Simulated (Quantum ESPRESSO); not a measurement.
# O K-edge XANES of TaAgO3 (R3c)

Aim: the near-edge shape at the O K edge of TaAgO3 (R3c), and what the core hole does to it.

Method: X-ray absorption near-edge structure, plane-wave PAW LDA, one-electron final states by a Lanczos continued fraction, without spin-orbit coupling, in Quantum ESPRESSO 7.5.

This is a report of a sequence of runs, with most program output left out.

**1. Starting point**

The structure is trigonal, space group R3c (No. 161). Conventional cell: a = 5.528 Å, b = 5.528 Å, c = 13.716 Å, α = 90.00°, β = 90.00°, γ = 120.00°. Ta has 6 O at 1.94 to 2.03 Å nearest. Nearest to Ag lie 3 O at 2.46 Å. Nearest to O lie 2 Ta at 1.94 to 2.03 Å and 1 Ag at 2.46 Å. Farther neighbours and most contacts between anions are not listed.

**2. Ground state of the crystal**

The ground state comes first: it tells whether the system has a gap, which decides how the excited electron is treated.

The PAW data sets are made with ld1.x, with reconstruction data.

The input, scf.in:

```
&control
   calculation='scf', prefix='x', pseudo_dir='../pp', outdir='tmp', tprnfor=.true.
/
&system
   ibrav=0, nat=10, ntyp=4, nbnd=52
   ecutwfc=50, ecutrho=360
   occupations='smearing', smearing='mv', degauss=0.015
/
&electrons
   conv_thr=1.0e-07, electron_maxstep=120
   mixing_beta=0.5
/
ATOMIC_SPECIES
Ta 1.0 Ta.lda-spn-kjpaw.UPF
Ag 1.0 Ag.lda-n-kjpaw.UPF
O3 1.0 O.lda-n-kjpaw.UPF
O 1.0 O.lda-n-kjpaw.UPF
CELL_PARAMETERS angstrom
  2.76405000 1.59582501 4.57196667
  -2.76405000 1.59582501 4.57196667
  0.00000000 -3.19165002 4.57196667
ATOMIC_POSITIONS crystal
Ta   0.50000000 0.50000000 0.50000000
Ta   0.00000000 0.00000000 0.00000000
Ag   0.25080000 0.25080000 0.25080000
Ag   0.75080000 0.75080000 0.75080000
O3   0.25870000 0.68920000 0.79910000
O    0.68920000 0.79910000 0.25870000
O    0.79910000 0.25870000 0.68920000
O    0.75870000 0.29910000 0.18920000
O    0.18920000 0.75870000 0.29910000
O    0.29910000 0.18920000 0.75870000
K_POINTS automatic
6 6 6 0 0 0
```

Started as:

```sh
$ OMP_NUM_THREADS=1 mpirun --oversubscribe --bind-to none -np 4 pw.x -nk 4 -in scf.in > scf.out
```

Run time: 2.2 min. Hardware: 4 MPI ranks of AMD EPYC 9R14 (Zen 4), shared host; peak memory 0.31 GiB.

Absorbing atoms carry a label of their own (element plus a letter or digit), as the spectrum program needs them as separate species.

The mesh shows a gap of 1.95 eV, so the hole is first treated in a charged cell, without the excited electron.

**3. Spectrum without a core hole, O atom 5**

Without a hole the spectrum is the empty density of states of the right symmetry on the absorber, weighted by matrix elements. It needs only the small cell and serves as the baseline.

The absorber has 1 Ta at 1.94 Å and 1 Ta at 2.03 Å (bent, 162°, site symmetry 1).

The input, xspectra.in:

```
&input_xspectra
   calculation='xanes_dipole', edge='K'
   prefix='x', outdir='tmp', xiabs=3, xe0=10.8769
   xonly_plot=.false., x_save_file='xanes.sav'
   xniter=3000, xcheck_conv=20, xerror=0.005
   xcoordcrys=.false., xepsilon(1)=1, xepsilon(2)=0, xepsilon(3)=0
/
&plot
   xnepoint=413, xemin=-10, xemax=45, terminator=.true., cut_occ_states=.true.
   xgamma=0.4
/
&pseudos
   filecore='../O.wfc'
/
&cut_occ
   cut_desmooth=0.1, cut_stepl=0.05, cut_stepu=0.05, cut_ierror=1e-5
/
5 5 5 0 0 0
```

Started as:

```sh
$ OMP_NUM_THREADS=1 mpirun --oversubscribe --bind-to none -np 4 xspectra.x -nk 4 -in xspectra.in > xspectra.out
```

Run time: 2.2 min. Hardware: 4 MPI ranks; peak memory 0.16 GiB.

The O K spectrum, O atom 5, no core hole (energy from the lowest empty level; intensity scaled to a mean of 1 over the first 20 eV; the points at xe0, where the cut of filled states can leave a spike, are interpolated; polarised curves are means over the symmetry-equivalent atoms):

| E (eV) | isotropic | ε ⊥ c | ε ∥ c |
| --- | --- | --- | --- |
| -2.0 | 0.05 | 0.05 | 0.05 |
| -1.4 | 0.07 | 0.07 | 0.07 |
| -0.8 | 0.10 | 0.10 | 0.10 |
| -0.2 | 0.16 | 0.16 | 0.16 |
| 0.4 | 0.34 | 0.34 | 0.34 |
| 1.0 | 0.65 | 0.65 | 0.66 |
| 1.6 | 1.07 | 1.05 | 1.09 |
| 2.2 | 1.65 | 1.66 | 1.63 |
| 2.8 | 1.80 | 1.83 | 1.74 |
| 3.4 | 1.87 | 1.89 | 1.83 |
| 4.0 | 0.91 | 0.90 | 0.93 |
| 4.6 | 0.49 | 0.49 | 0.47 |
| 5.2 | 0.61 | 0.65 | 0.53 |
| 5.8 | 0.85 | 0.86 | 0.82 |
| 6.4 | 1.12 | 1.07 | 1.22 |
| 7.0 | 1.27 | 1.25 | 1.32 |
| 7.6 | 1.36 | 1.41 | 1.27 |
| 8.2 | 1.68 | 1.73 | 1.59 |
| 8.8 | 1.65 | 1.68 | 1.59 |
| 9.4 | 1.51 | 1.52 | 1.49 |
| 10.0 | 1.01 | 1.02 | 0.99 |
| 10.6 | 0.60 | 0.60 | 0.58 |
| 11.2 | 0.74 | 0.75 | 0.74 |
| 11.8 | 1.46 | 1.46 | 1.46 |
| 12.4 | 1.56 | 1.53 | 1.62 |
| 13.0 | 1.42 | 1.41 | 1.44 |
| 13.6 | 1.34 | 1.42 | 1.18 |
| 14.2 | 0.90 | 0.94 | 0.82 |
| 14.8 | 0.61 | 0.63 | 0.59 |
| 15.4 | 0.59 | 0.62 | 0.54 |
| 16.0 | 0.61 | 0.62 | 0.58 |
| 16.6 | 0.58 | 0.58 | 0.57 |
| 17.2 | 0.55 | 0.57 | 0.52 |
| 17.8 | 0.54 | 0.56 | 0.48 |
| 18.4 | 0.55 | 0.56 | 0.53 |
| 19.0 | 0.62 | 0.62 | 0.61 |
| 19.6 | 0.62 | 0.61 | 0.62 |
| 20.2 | 0.70 | 0.65 | 0.81 |
| 20.8 | 0.90 | 0.75 | 1.20 |
| 21.4 | 0.82 | 0.68 | 1.11 |
| 22.0 | 0.69 | 0.62 | 0.83 |
| 22.6 | 0.61 | 0.58 | 0.67 |
| 23.2 | 0.57 | 0.55 | 0.61 |
| 23.8 | 0.53 | 0.53 | 0.55 |
| 24.4 | 0.49 | 0.50 | 0.48 |
| 25.0 | 0.44 | 0.44 | 0.43 |
| 25.6 | 0.48 | 0.49 | 0.44 |
| 26.2 | 0.52 | 0.55 | 0.48 |
| 26.8 | 0.56 | 0.59 | 0.51 |
| 27.4 | 0.54 | 0.57 | 0.49 |
| 28.0 | 0.46 | 0.49 | 0.40 |
| 28.6 | 0.47 | 0.49 | 0.45 |
| 29.2 | 0.51 | 0.54 | 0.45 |
| 29.8 | 0.53 | 0.56 | 0.48 |
| 30.4 | 0.52 | 0.55 | 0.47 |
| 31.0 | 0.51 | 0.54 | 0.45 |
| 31.6 | 0.57 | 0.61 | 0.50 |

Main maxima below 24 eV (height): 2.5 eV (1.86), 3.3 eV (1.91), 8.5 eV (1.83), 12.1 eV (1.68) and 20.9 eV (0.91). A K edge sees empty p states; the first features are O p mixed into the empty d states of the Ta neighbours, and the broad ones above probably into the cations' higher empty bands.

**4. Another broadening**

The final state's lifetime shortens with energy, so measured features broaden above the edge; the saved Lanczos coefficients are redrawn with a width that grows.

The input, xspectra_plot.in:

```
&input_xspectra
   calculation='xanes_dipole', edge='K'
   prefix='x', outdir='tmp', xiabs=3, xe0=10.8769
   xonly_plot=.true., x_save_file='xanes.sav'
   xniter=3000, xcheck_conv=20, xerror=0.005
   xcoordcrys=.false., xepsilon(1)=1, xepsilon(2)=0, xepsilon(3)=0
/
&plot
   xnepoint=413, xemin=-10, xemax=45, terminator=.true., cut_occ_states=.true.
   gamma_mode='variable', gamma_energy(1)=4, gamma_energy(2)=25, gamma_value(1)=0.3, gamma_value(2)=2.5
/
&pseudos
   filecore='../O.wfc'
/
&cut_occ
   cut_desmooth=0.1, cut_stepl=0.05, cut_stepu=0.05, cut_ierror=1e-5
/
5 5 5 0 0 0
```

Started as:

```sh
$ OMP_NUM_THREADS=1 xspectra.x -in xspectra_plot.in > xspectra_plot.out
```

Run time: 5.9 s. Hardware: 1 MPI rank; peak memory 0.05 GiB.

With a Lorentzian half width 0.3 eV up to 4 eV, rising linearly to 2.5 eV at 25 eV (counted from xe0, 1.0 eV below the zero used here), the maxima are 2.5 eV (2.03), 3.3 eV (2.07), 8.4 eV (1.48) and 12.4 eV (1.20).

**5. Cell without a hole, the energy reference**

The photon energy needs a difference of total energies, so the cell and mesh of the coming hole run are first run without a hole.

The input, scf.in:

```
&control
   calculation='scf', prefix='x', pseudo_dir='../pp', outdir='tmp', tprnfor=.true.
/
&system
   ibrav=0, nat=10, ntyp=3, nbnd=46
   ecutwfc=50, ecutrho=360
   occupations='fixed'
/
&electrons
   conv_thr=1.0e-07, electron_maxstep=120
   mixing_beta=0.5
/
ATOMIC_SPECIES
Ta 1.0 Ta.lda-spn-kjpaw.UPF
Ag 1.0 Ag.lda-n-kjpaw.UPF
O 1.0 O.lda-n-kjpaw.UPF
CELL_PARAMETERS angstrom
  5.52810000 0.00000000 0.00000000
  -2.76405000 -4.78747503 0.00000000
  0.00000000 3.19165002 -4.57196667
ATOMIC_POSITIONS crystal
Ta   0.50000000 0.00000000 0.50000000
Ta   0.00000000 0.00000000 0.00000000
Ag   0.74920000 0.49840000 0.24760000
Ag   0.24920000 0.49840000 0.74760000
O    0.31080000 0.05210000 0.25300000
O    0.20090000 0.51170000 0.25300000
O    0.74130000 0.94220000 0.25300000
O    0.70090000 0.94220000 0.75300000
O    0.24130000 0.05210000 0.75300000
O    0.81080000 0.51170000 0.75300000
K_POINTS automatic
5 5 5 0 0 0
```

Started as:

```sh
$ OMP_NUM_THREADS=1 mpirun --oversubscribe --bind-to none -np 4 pw.x -nk 4 -in scf.in > scf.out
```

Elapsed: 29 s, on 4 MPI ranks; peak memory 0.21 GiB; 1.9 min of CPU time.

Reference energy: -1150039.975 eV with the cores included.

**6. The atom with a core hole**

The frozen core must hold the hole, so the absorber gets a data set of its own.

The input, O.lda-n-kjpaw-1sch.ld1.in:

```
&input
   title='O', zed=8., rel=1, iswitch=3, dft='PZ',
   config='1s1 2s2 2p5'
/
&inputp
   file_pseudopw='O.lda-n-kjpaw-1sch.UPF', author='',
   lpaw=.true.,
   pseudotype=3,
   lloc=-1,
   rcloc=1.1,
   which_augfun='PSQ',
   rmatch_augfun_nc=.true.,
   nlcc=.true.,
   new_core_ps=.true.,
   rcore=0.7,
   tm=.true.,
   zval=7,
   lgipaw_reconstruction=.true., use_paw_as_gipaw=.true.
/
4
2S  1  0  2.00  0.00  1.00  1.30  0.0
2S  1  0  0.00  1.00  1.00  1.30  0.0
2P  2  1  5.00  0.00  0.90  1.35  0.0
2P  2  1  0.00  0.05  0.90  1.35  0.0
```

Started as:

```sh
$ ld1.x < O.lda-n-kjpaw-1sch.ld1.in > O.lda-n-kjpaw-1sch.ld1.out
```

The job ended after 0.82 s (1 MPI rank; peak memory 0.13 GiB).

Removing the core electron and adding it to the valence shell costs the free atom 530.6 eV.

**7. Cell with FCH, O atom 5**

The holes are 5.5 Å apart. The excited electron is left out and a uniform background balances the charge.

scf.in: that of step 5 with these lines changed.

```diff
@@ -4,5 +4,6 @@
 &system
-   ibrav=0, nat=10, ntyp=3, nbnd=46
+   ibrav=0, nat=10, ntyp=4, nbnd=46
    ecutwfc=50, ecutrho=360
    occupations='fixed'
+   tot_charge=1
 /
@@ -15,2 +16,3 @@
 Ag 1.0 Ag.lda-n-kjpaw.UPF
+O0 1.0 O.lda-n-kjpaw-1sch.UPF
 O 1.0 O.lda-n-kjpaw.UPF
@@ -25,3 +27,3 @@
 Ag   0.24920000 0.49840000 0.74760000
-O    0.31080000 0.05210000 0.25300000
+O0   0.31080000 0.05210000 0.25300000
 O    0.20090000 0.51170000 0.25300000
```

Started as:

```sh
$ OMP_NUM_THREADS=1 mpirun --oversubscribe --bind-to none -np 4 pw.x -nk 4 -in scf.in > scf.out
```

Elapsed: 96 s, on 4 MPI ranks; peak memory 0.25 GiB.

Energy with the hole: -1149517.792 eV, cores included.

**8. Spectrum with FCH, O atom 5**

The Lanczos recursion gives the spectrum without computing empty bands; each polarisation needs a run of its own on the full k mesh. xe0 is set between filled and empty states, and states below it are cut. The file of filecore holds the core orbital, taken from the hole-free data set.

xspectra.in: that of step 3 with these lines changed.

```diff
@@ -2,3 +2,3 @@
    calculation='xanes_dipole', edge='K'
-   prefix='x', outdir='tmp', xiabs=3, xe0=10.8769
+   prefix='x', outdir='tmp', xiabs=3, xe0=10.8522
    xonly_plot=.false., x_save_file='xanes.sav'
@@ -17,2 +17,2 @@
 /
-5 5 5 0 0 0
+6 6 6 0 0 0
```

xspectra_1.in, as its differences from xspectra.in of step 8:

```diff
@@ -5,3 +5,3 @@
    xniter=3000, xcheck_conv=20, xerror=0.005
-   xcoordcrys=.false., xepsilon(1)=1, xepsilon(2)=0, xepsilon(3)=0
+   xcoordcrys=.false., xepsilon(1)=0, xepsilon(2)=1, xepsilon(3)=0
 /
```

xspectra_2.in, as its differences from xspectra_1.in of step 8:

```diff
@@ -5,3 +5,3 @@
    xniter=3000, xcheck_conv=20, xerror=0.005
-   xcoordcrys=.false., xepsilon(1)=0, xepsilon(2)=1, xepsilon(3)=0
+   xcoordcrys=.false., xepsilon(1)=0, xepsilon(2)=0, xepsilon(3)=1
 /
```

Started as:

```sh
$ OMP_NUM_THREADS=1 mpirun --oversubscribe --bind-to none -np 4 xspectra.x -nk 4 -in xspectra.in > xspectra.out
```

Wall time 3.2 min (4 MPI ranks); peak memory 0.16 GiB.

The O K spectrum, O atom 5, full core hole (charged cell) (energy from the lowest empty level; intensity scaled to a mean of 1 over the first 20 eV; the points at xe0, where the cut of filled states can leave a spike, are interpolated; polarised curves are means over the symmetry-equivalent atoms):

| E (eV) | isotropic | ε ⊥ c | ε ∥ c |
| --- | --- | --- | --- |
| -2.0 | 0.06 | 0.06 | 0.06 |
| -1.4 | 0.07 | 0.08 | 0.07 |
| -0.8 | 0.11 | 0.11 | 0.11 |
| -0.2 | 0.18 | 0.19 | 0.18 |
| 0.4 | 0.41 | 0.42 | 0.41 |
| 1.0 | 0.92 | 0.93 | 0.91 |
| 1.6 | 1.64 | 1.65 | 1.62 |
| 2.2 | 1.26 | 1.28 | 1.21 |
| 2.8 | 1.18 | 1.21 | 1.13 |
| 3.4 | 1.08 | 1.08 | 1.07 |
| 4.0 | 0.58 | 0.60 | 0.55 |
| 4.6 | 0.62 | 0.67 | 0.52 |
| 5.2 | 0.96 | 1.01 | 0.87 |
| 5.8 | 1.30 | 1.28 | 1.33 |
| 6.4 | 1.56 | 1.51 | 1.66 |
| 7.0 | 1.71 | 1.71 | 1.72 |
| 7.6 | 1.87 | 1.92 | 1.78 |
| 8.2 | 2.00 | 2.05 | 1.90 |
| 8.8 | 1.86 | 1.86 | 1.87 |
| 9.4 | 1.10 | 1.09 | 1.14 |
| 10.0 | 0.60 | 0.60 | 0.60 |
| 10.6 | 0.57 | 0.57 | 0.55 |
| 11.2 | 1.10 | 1.11 | 1.08 |
| 11.8 | 1.37 | 1.37 | 1.38 |
| 12.4 | 1.04 | 1.03 | 1.07 |
| 13.0 | 1.11 | 1.14 | 1.06 |
| 13.6 | 1.02 | 1.09 | 0.89 |
| 14.2 | 0.74 | 0.77 | 0.68 |
| 14.8 | 0.51 | 0.52 | 0.49 |
| 15.4 | 0.55 | 0.57 | 0.52 |
| 16.0 | 0.60 | 0.61 | 0.58 |
| 16.6 | 0.60 | 0.60 | 0.60 |
| 17.2 | 0.59 | 0.59 | 0.60 |
| 17.8 | 0.56 | 0.56 | 0.56 |
| 18.4 | 0.62 | 0.61 | 0.64 |
| 19.0 | 0.72 | 0.71 | 0.75 |
| 19.6 | 0.76 | 0.73 | 0.80 |
| 20.2 | 0.86 | 0.75 | 1.08 |
| 20.8 | 0.96 | 0.79 | 1.31 |
| 21.4 | 0.86 | 0.75 | 1.09 |
| 22.0 | 0.74 | 0.70 | 0.83 |
| 22.6 | 0.64 | 0.64 | 0.65 |
| 23.2 | 0.57 | 0.59 | 0.54 |
| 23.8 | 0.55 | 0.56 | 0.53 |
| 24.4 | 0.53 | 0.54 | 0.51 |
| 25.0 | 0.48 | 0.50 | 0.45 |
| 25.6 | 0.55 | 0.58 | 0.48 |
| 26.2 | 0.60 | 0.64 | 0.53 |
| 26.8 | 0.62 | 0.66 | 0.56 |
| 27.4 | 0.64 | 0.67 | 0.58 |
| 28.0 | 0.55 | 0.59 | 0.48 |
| 28.6 | 0.57 | 0.61 | 0.50 |
| 29.2 | 0.63 | 0.67 | 0.56 |
| 29.8 | 0.70 | 0.72 | 0.65 |
| 30.4 | 0.71 | 0.74 | 0.64 |
| 31.0 | 0.77 | 0.80 | 0.69 |
| 31.6 | 0.95 | 0.98 | 0.88 |

Main maxima below 24 eV (height): 1.7 eV (1.70), 8.0 eV (2.03), 11.6 eV (1.51), 13.0 eV (1.12), 16.9 eV (0.61) and 20.8 eV (0.96). 

The hole costs E(hole) − E(ground) = 522.18 eV, and the lowest empty level of the hole cell lies at 11.70 eV, which puts the zero at 533.88 eV. One term is added: -8.83 eV, since the hole is spin-paired here and a spin-polarised one costs that much less in the free atom (computed apart). The photon energy is then 525.05 eV. The functional and the charged cell's background leave an error in such absolute values: in the free atom LDA prices this hole 4.1 eV below PBE (computed apart), and PBE is itself good to a few eV.

**9. Another broadening**

xspectra_plot.in: that of step 4 with these lines changed.

```diff
@@ -2,3 +2,3 @@
    calculation='xanes_dipole', edge='K'
-   prefix='x', outdir='tmp', xiabs=3, xe0=10.8769
+   prefix='x', outdir='tmp', xiabs=3, xe0=10.8522
    xonly_plot=.true., x_save_file='xanes.sav'
@@ -17,2 +17,2 @@
 /
-5 5 5 0 0 0
+6 6 6 0 0 0
```

Started as:

```sh
$ OMP_NUM_THREADS=1 xspectra.x -in xspectra_plot.in > xspectra_plot.out
```

The job ended after 8.6 s (1 MPI rank; peak memory 0.05 GiB).

With a Lorentzian half width 0.3 eV up to 4 eV, rising linearly to 2.5 eV at 25 eV (counted from xe0, 0.8 eV below the zero used here), the maxima are 1.7 eV (1.98), 2.8 eV (1.23), 8.0 eV (1.74), 11.7 eV (1.06) and 20.4 eV (0.74).

**10. Spectrum with FCH, other settings, O atom 5**

A test of how far the spectrum depends on this setting.

Changed against the first core-hole run: k mesh from sound to coarse.

xspectra.in: that of step 8 with these lines changed.

```diff
@@ -17,2 +17,2 @@
 /
-6 6 6 0 0 0
+3 3 3 0 0 0
```

Started as:

```sh
$ OMP_NUM_THREADS=1 mpirun --oversubscribe --bind-to none -np 4 xspectra.x -nk 4 -in xspectra.in > xspectra.out
```

It took 31 s on 4 MPI ranks; peak memory 0.16 GiB.

These settings depart from the first run's and aren't meant as converged.

The scaled spectrum changes by 10 % r.m.s. The highest intensity below 16 eV goes from 8.0 eV (2.03) to 8.0 eV (2.40).

| E (eV) | first run | this run |
| --- | --- | --- |
| -2.0 | 0.06 | 0.06 |
| -0.5 | 0.14 | 0.13 |
| 1.0 | 0.92 | 1.02 |
| 2.5 | 1.19 | 1.18 |
| 4.0 | 0.58 | 0.59 |
| 5.5 | 1.15 | 1.24 |
| 7.0 | 1.71 | 1.61 |
| 8.5 | 1.94 | 1.77 |
| 10.0 | 0.60 | 0.66 |
| 11.5 | 1.47 | 1.50 |
| 13.0 | 1.11 | 0.99 |
| 14.5 | 0.59 | 0.63 |
| 16.0 | 0.60 | 0.57 |
| 17.5 | 0.57 | 0.54 |
| 19.0 | 0.72 | 0.78 |
| 20.5 | 0.94 | 0.92 |
| 22.0 | 0.74 | 0.69 |
| 23.5 | 0.55 | 0.61 |
| 25.0 | 0.48 | 0.48 |
| 26.5 | 0.60 | 0.59 |
| 28.0 | 0.55 | 0.53 |
| 29.5 | 0.67 | 0.62 |
| 31.0 | 0.77 | 0.73 |

**11. The atom with a core hole**

The transition-state run needs a data set with half a core electron removed.

The input, O.lda-n-kjpaw-1shch.ld1.in:

```
&input
   title='O', zed=8., rel=1, iswitch=3, dft='PZ',
   config='1s1.5 2s2 2p4.5'
/
&inputp
   file_pseudopw='O.lda-n-kjpaw-1shch.UPF', author='',
   lpaw=.true.,
   pseudotype=3,
   lloc=-1,
   rcloc=1.1,
   which_augfun='PSQ',
   rmatch_augfun_nc=.true.,
   nlcc=.true.,
   new_core_ps=.true.,
   rcore=0.7,
   tm=.true.,
   zval=6.5,
   lgipaw_reconstruction=.true., use_paw_as_gipaw=.true.
/
4
2S  1  0  2.00  0.00  1.00  1.30  0.0
2S  1  0  0.00  1.00  1.00  1.30  0.0
2P  2  1  4.50  0.00  0.90  1.35  0.0
2P  2  1  0.00  0.05  0.90  1.35  0.0
```

Started as:

```sh
$ ld1.x < O.lda-n-kjpaw-1shch.ld1.in > O.lda-n-kjpaw-1shch.ld1.out
```

It took 0.82 s on 1 MPI rank; peak memory 0.13 GiB.

(Continued in part 2 of 2.)

[Logs are printed without paths, hosts, clocks, repeated set-up lines and the standing remarks that a program may print on its own settings, such as how far it seeks lower states.]

[Hosts, paths, dates, database ids (printed as entryN), source tags and the programs' standing remarks are cut or masked in the printed files.]

[Lists of maxima count a maximum above −3 eV only where it reaches 4 % of the highest in the window and stands out from its surroundings by 2 % of it (1.5 % where it reaches 55 %); shoulders and weaker maxima are passed over, and of the rest the first, up to two pre-edge ones and the few strongest are named.]
